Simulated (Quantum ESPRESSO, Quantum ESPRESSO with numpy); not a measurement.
# BAs: polar coupling, polarons and model mobilities, part 2 of 2

Wanted: Fröhlich constants, polaron energies and a first estimate of mobilities in BAs. The cell was relaxed beforehand at this level; its volume lies 4.3 % under that of the starting entry.

Quantum ESPRESSO 7.5; DFT LDA, scalar-relativistic, plane waves, GBRV ultrasoft pseudopotentials.

So far. Step 5 (Linear response at Γ): The three lowest modes stand at up to 8 cm⁻¹ in size, where pure translations would give zero. The sum of the Born charges reaches 0.08 e in its largest component instead of zero, a small numerical miss. Step 6 (dynmat.x): The highest mode in this list at Γ, 713.2 cm⁻¹, is mostly motion of B (100 % of the kinetic energy). The infrared spectrum is led by the line at 701 cm⁻¹ (E_1 I+R), followed by 695 (A_1 I+R).

### Step 8. Zone-centre modes with the field of longitudinal waves

dynmat.in reads:

```
&INPUT
  fildyn = 'g.dyn'
  asr    = 'simple'
  fileig = 'dynmat.eig'
  q(1)   = 0.0
  q(2)   = 0.0
  q(3)   = 1.0
/
```

Launch:

```
dynmat.x -in dynmat.in > dynmat.out
```

Log:

```text
[banner, memory and clock lines left out]
Program DYNMAT v.7.5

     Reading Dynamical Matrix from file g.dyn
     ...Force constants read
     ...epsilon and Z* read

     Polarizability (A^3 units)
     multiply by 0.257987 for Clausius-Mossotti correction
        36.284564    0.000000    0.000000
         0.000000   36.284564    0.000000
         0.000000    0.000000   37.552028

     IR activities are in (D/A)^2/amu units

# mode   [cm-1]    [THz]      IR
    1     -0.00   -0.0000    0.0000
    2      0.00    0.0000    0.0000
    3      0.00    0.0000    0.0000
[...]
freq (    8) =      20.210185 [THz] =     674.139218 [cm-1]
[...]
freq (    9) =      20.960541 [THz] =     699.168385 [cm-1]
[...]
freq (   10) =      21.005899 [THz] =     700.681371 [cm-1]
[...]
freq (   11) =      21.005899 [THz] =     700.681371 [cm-1]
[...]
freq (   12) =      21.381624 [THz] =     713.214205 [cm-1]
[...]
( -0.000000   0.000000    -0.000000   0.000000    -0.000738   0.000000   )
 ( -0.000000   0.000000    -0.000000   0.000000     0.000738   0.000000   )
 **************************************************************************
```

Run time: 0.63 s. Hardware: 1 thread of Intel Xeon Platinum 8488C (Sapphire Rapids), shared host; peak memory 0.23 GiB.

### Step 9. Polaron and mobility models

The masses and dielectric data now enter closed formulas: Feynman's polaron for polar coupling, and, with the potentials and the stiffness, relaxation times for acoustic, polar and impurity scattering.

This step: DFT LDA, scalar-relativistic, plane waves, GBRV ultrasoft pseudopotentials (Quantum ESPRESSO with numpy post-processing).

Numbers from this step:

```yaml
electron_hydrogenic_level: 44.2 meV, effective-mass donor or acceptor, conductivity mass and static constant
electron_bohr_radius: 16.7 Å
hole_hydrogenic_level: 56.2 meV, effective-mass donor or acceptor, conductivity mass and static constant
hole_bohr_radius: 13.1 Å
froehlich_estimate_of_the_gap_shift: -2 meV, zero-point, weak-coupling estimate
wannier_exciton_binding: 25.4, 24.7 meV, with eps_inf and with eps_static
```

Parabolic valleys; elastic rates added, polar scattering with in-scattering (Rode's ladder). Electrons at 300 K, model:

```tsv
n = N_ionised (cm^-3)	mobility (cm²/Vs)	|S| (uV/K)	conductivity (S/cm)	power factor (uW/cm K²)
1.00e15	1740	1072	0.279	0.32
1.00e16	1550	884	2.49	1.95
1.00e17	1100	711	17.7	8.94
1.00e18	551	548	88.3	26.5
1.00e19	254	362	407	53.2
1.00e20	162	156	2590	63.4
```

Parabolic valleys; elastic rates added, polar scattering with in-scattering (Rode's ladder). Holes at 300 K, model:

```tsv
n = N_ionised (cm^-3)	mobility (cm²/Vs)	|S| (uV/K)	conductivity (S/cm)	power factor (uW/cm K²)
1.00e15	8880	995	1.42	1.41
1.00e16	5850	820	9.38	6.31
1.00e17	2330	659	37.4	16.2
1.00e18	693	498	111	27.5
1.00e19	256	298	410	36.4
1.00e20	124	112	1990	25
```

Isotropic Froehlich model, one effective LO mode; binding, v, w, mass and radius near 0 K, while the mobility takes v and w at 300 K. Polarons, by row:

```tsv
carrier	Froehlich alpha	alpha hw (meV)	Feynman binding energy (meV)	v	w	model mass v²/w² (band masses)	radius (Å)	Hellwarth mobility at 300 K (cm²/Vs)
electron	0.0125	1.09	1.09	2.95	2.95	1	199	17900
hole	0.0105	0.916	0.92	2.95	2.95	1	258	16800
```

300 K, model. The mobility by carriers; values in cm²/Vs:

```tsv
carriers (cm^-3)	electron, mobility	hole, mobility
1.0e15	1740	8880
1.0e16	1550	5850
1.0e17	1100	2330
1.0e18	551	693
1.0e19	254	256
1.0e20	162	124
```

Models at n = N_ionised = 1e16 cm^-3; no intervalley or optical deformation scattering. Table of electron mobility by temperature; values in cm²/Vs:

```tsv
temperature (K)	Hellwarth polaron	acoustic	polar optical	impurity	total
100	5.8e6	9860	4.8e7	13600	4220
150	2.9e5	5370	1.7e6	21900	3300
200	69800	3490	3.1e5	30900	2530
300	17900	1900	51800	51000	1550
400	9380	1230	19600	73100	1050
500	6400	882	10700	97100	763
700	4120	533	5290	1.5e5	468
```

Models at n = N_ionised = 1e16 cm^-3; no intervalley or optical deformation scattering. The hole mobility by temperature; values in cm²/Vs:

```tsv
temperature (K)	Hellwarth polaron	acoustic	polar optical	impurity	total
100	5.4e6	73300	4.5e7	9580	7330
150	2.7e5	39900	1.6e6	15300	8380
200	65300	25900	2.9e5	21500	7960
300	16800	14100	48400	35200	5850
400	8780	9170	18300	50400	4150
500	5990	6560	9970	66800	3080
700	3850	3960	4950	1.0e5	1950
```

Formulas: α = (e²/4πε₀ħ)(1/ε∞ − 1/ε₀)√(m/2ħω) with the density-of-states mass of one valley; Feynman's variational v and w at temperature (Ōsaka), with Hellwarth's mobility on the conductivity mass; acoustic rate ∝ D² kT g(E)/C; Brooks–Herring impurities; elastic rates added at each energy, and the polar term solved with its in-scattering on Rode's ladder of energies E ± ħω; hydrogenic level 13.6 eV · m/ε₀² on the conductivity mass.

The models took:

| Property | Result |
| --- | --- |
| masses from | DFT LDA, scalar-relativistic, plane waves, GBRV ultrasoft pseudopotentials  |
| coupling from | DFT LDA, scalar-relativistic, plane waves, GBRV ultrasoft pseudopotentials  |
| ε∞ | 9.628  |
| ε static | 9.751  |
| LO energy | 87.05 meV, effective (Hellwarth-Biaggio B) |
| longitudinal modulus | 360.7 GPa |
| potential reference | electrostatic potential at the nuclei  |
| electron DOS mass | 0.589 m_e, one valley and band |
| electron conductivity mass | 0.309 m_e |
| electron valleys or bands | 3  |
| electron deformation potential | 9.12 eV (0.5 at least) |
| hole DOS mass | 0.416 m_e, one valley and band |
| hole conductivity mass | 0.392 m_e |
| hole valleys or bands | 2  |
| hole deformation potential | 3.85 eV (0.5 at least) |

### Step 10. Outcome

```json
{
 "electron polaron": "α = 0.0125, binding 1.09 meV, Hellwarth mobility (polar modes) 17900 cm²/Vs at 300 K",
 "hole polaron": "α = 0.0105, binding 0.92 meV, Hellwarth mobility (polar modes) 16800 cm²/Vs at 300 K",
 "electron mobility, model, 300 K, 1e17 cm⁻³": "1100 cm²/Vs",
 "hole mobility, model, 300 K, 1e17 cm⁻³": "2330 cm²/Vs",
 "electron hydrogenic level": "44.2 meV, effective-mass donor or acceptor, conductivity mass and static constant",
 "electron bohr radius": "16.7 Å",
 "hole hydrogenic level": "56.2 meV, effective-mass donor or acceptor, conductivity mass and static constant",
 "hole bohr radius": "13.1 Å",
 "Fröhlich estimate of the gap shift": "-2 meV, zero-point, weak-coupling estimate",
 "Wannier exciton binding": "25.4, 24.7 meV, with eps_inf and with eps_static"
}
```

**Reading.** Both carriers couple weakly to the polar modes (α under 1), and a band picture holds. Two models stand side by side: the polaron model dresses the carrier and counts polar modes alone, while the relaxation-time model keeps the bare mass and adds acoustic and impurity scattering, so their mobilities need not agree. Hellwarth's formula also reads low where kT is well under the phonon energy, by about 3kT/2ħω. For electrons at 300 K and 1e16 cm⁻³ the acoustic scattering limits the model's mobility. For holes at 300 K and 1e16 cm⁻³ the acoustic scattering limits the model's mobility. The masses differ strongly by direction, which one averaged mobility hides. These are closed-form models on parabolic, isotropic bands, good for trends. They leave out intervalley, optical deformation and piezoelectric scattering, so where polar coupling is weak the mobilities can be several times too high, for holes up to ten times. The order of the valleys is fragile: by their volume potentials in LDA the K valley drops below the M valley at a volume change of about -4.4 %. Semilocal functionals usually give gaps that are too small, and light masses that are too light along with them. Spin–orbit coupling is left out, which can shift and split bands of the heavier elements. Below cubic symmetry pressure strains the axes unequally, so the pressure coefficient is built from the potentials along the axes and differs from −a/B.

[Launcher and loader lines and one remark on files are left out of these logs.]

[Logs are printed without paths, hosts, clocks, repeated set-up lines and the standing remarks that a program may print on its own settings, such as how far it seeks lower states.]

[Hosts, paths, dates, database ids (printed as entryN), source tags and the programs' standing remarks are cut or masked in the printed files.]
